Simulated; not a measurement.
```
Polarisability and absorbance of two-dimensional TiSe2
1.0
     3.53914    0.00000    0.00000
    -1.76957    3.06498    0.00000
     0.00000    0.00000   18.10000
Se Ti
2 1
Direct
  0.00000 0.00000 0.58554
  0.66667 0.33333 0.41446
  0.33333 0.66667 0.50000
# method: DFT, PBE, plane-wave PAW, default files, scalar-relativistic, independent-particle optical response without local fields (and 2 further levels or steps)
# program: unnamed code
# settings of one run: response mesh 21×21×1, line width 0.1 eV, carrier damping 0.03 eV, cutoff 420 eV, Fermi-Dirac occupations, smearing width 0.1 eV, geometry relaxed
# cost: 3 runs, 39 s in all on 4 threads of AMD EPYC 9R45, shared host (the runs of this entry)
# notes: Values taken over the cell’s volume include its vacuum. The program’s warnings: optics band completion and optics on partly filled bands. The Fermi-Dirac width of 0.1 eV acts as an electron temperature of 1200 K in the carriers’ term. The carriers’ damping of 0.03 eV is typed, not computed; it shapes the response at the lowest energies. The run has no spin polarisation; magnetic order or correlation, untested here, could change the spectrum.
# gap on the path: 0 eV
# strongest absorbance peak: 1.17 eV
# peak absorbance: 18.5 %
```

[Logs are printed without paths, hosts, clocks, repeated set-up lines and the standing remarks that a program may print on its own settings, such as how far it seeks lower states.]

[Hosts, paths, dates, database ids (printed as entryN), source tags and the programs' standing remarks are cut or masked in the printed files.]
